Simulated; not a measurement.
## Zn (P6_3/mmc, 2 atoms in the cell): vibrational entropy S against temperature, fitted and tested on a withheld row

The database entry behind the starting cell differs from later determinations by our own check (about 0.3 % long), so it need not match the best structure at ambient conditions.

System: Zn (P6_3/mmc, 2 atoms in the cell), 2 Zn in the cell. Cell as run: a = 2.596, b = 2.596, c = 4.880 Å, angles 90.0, 90.0, 120.0°, 2 atoms. From the study “Zn (P6_3/mmc, 2 atoms in the cell): phonons and vibrational spectra”.

Method: DFT PBEsol, scalar-relativistic, plane waves, PAW; PAW set soft_1. Settings shared by all rows: cutoff 420 eV, 24×24×10 k-mesh, 6×6×2 q-mesh, Methfessel-Paxton occupations, smearing width 0.2 eV, PAW set soft 1. These are harmonic frequencies at zero temperature: anharmonic shifts, linewidths and thermal expansion are left out.

Harmonic thermodynamic functions per atom, from the density of states. Interpolated from a 6×6×2 q mesh.

Results; the value marked ? is withheld:

```csv
temperature (K),vibrational entropy S (J/mol-atom/K)
0,0.00
50,5.97
100,16.34
200,31.08
300,40.66
400,47.64
500,?
600,57.62
700,61.43
800,64.74
900,67.67
1000,70.29
```

Q: Choose a law, fit it, and give the withheld vibrational entropy S (temperature = 500 K).

**Law.** At high temperature the harmonic entropy is S = 3R [ln(T/θ₀) + 1] + b/T², with kθ₀ the geometric mean of ħω, so S − 3R ln T is a straight line in 1/T² (3R = 24.943 J/(mol K), T in K). Only rows from 300 K up are used. In symbols, S − 3R ln T = c0 + c1 (10⁴/T²), with vibrational entropy S in J/mol-atom/K.

**Fit.** Least squares on 7 rows: the means are 0.0371096 for 10⁴/T² and -101.907 for S − 3R ln T; the sums about the means are Sxx = 0.00829651 and Sxy = 0.0330803. So c1 = Sxy/Sxx = 3.9873 and c0 = -101.907 − c1 × 0.0371096 = -102.055.

```csv
temperature (K),10⁴/T²,S − 3R ln T,computed,fit,computed − fit
300,0.11111,-101.6117,40.66,40.660,0.000
400,0.0625,-101.8075,47.64,47.642,-0.002
600,0.027778,-101.9412,57.62,57.617,0.003
700,0.020408,-101.9762,61.43,61.433,-0.003
800,0.015625,-101.9969,64.74,64.744,-0.004
900,0.012346,-102.0049,67.67,67.669,0.001
1000,0.01,-102.0129,70.29,70.288,0.002
```

The intercept is 3R (1 − ln θ₀), so θ₀ = exp(1 − c0/3R) = 163 K, or 113 cm⁻¹.

**Prediction.** At temperature = 500 K, 10⁴/T² = 0.04, the fit gives S − 3R ln T = -101.8955, so the law predicts 53.118 J/mol-atom/K. The computed value is 53.12 J/mol-atom/K, within one unit of its last digit of the prediction. The row lies between fitted rows, so this is an interpolation.

Cost of the run (DFPT phonons, PBEsol, Zn, 2 atoms, k-mesh 24×24×10, cutoff 420 eV, q-mesh 6×6×2): 9.7 min of wall time on 8 threads of Intel Xeon at 2.70GHz, shared host.

[Logs are printed without paths, hosts, clocks, repeated set-up lines and the standing remarks that a program may print on its own settings, such as how far it seeks lower states.]

[Hosts, paths, dates, database ids (printed as entryN), source tags and the programs' standing remarks are cut or masked in the printed files.]
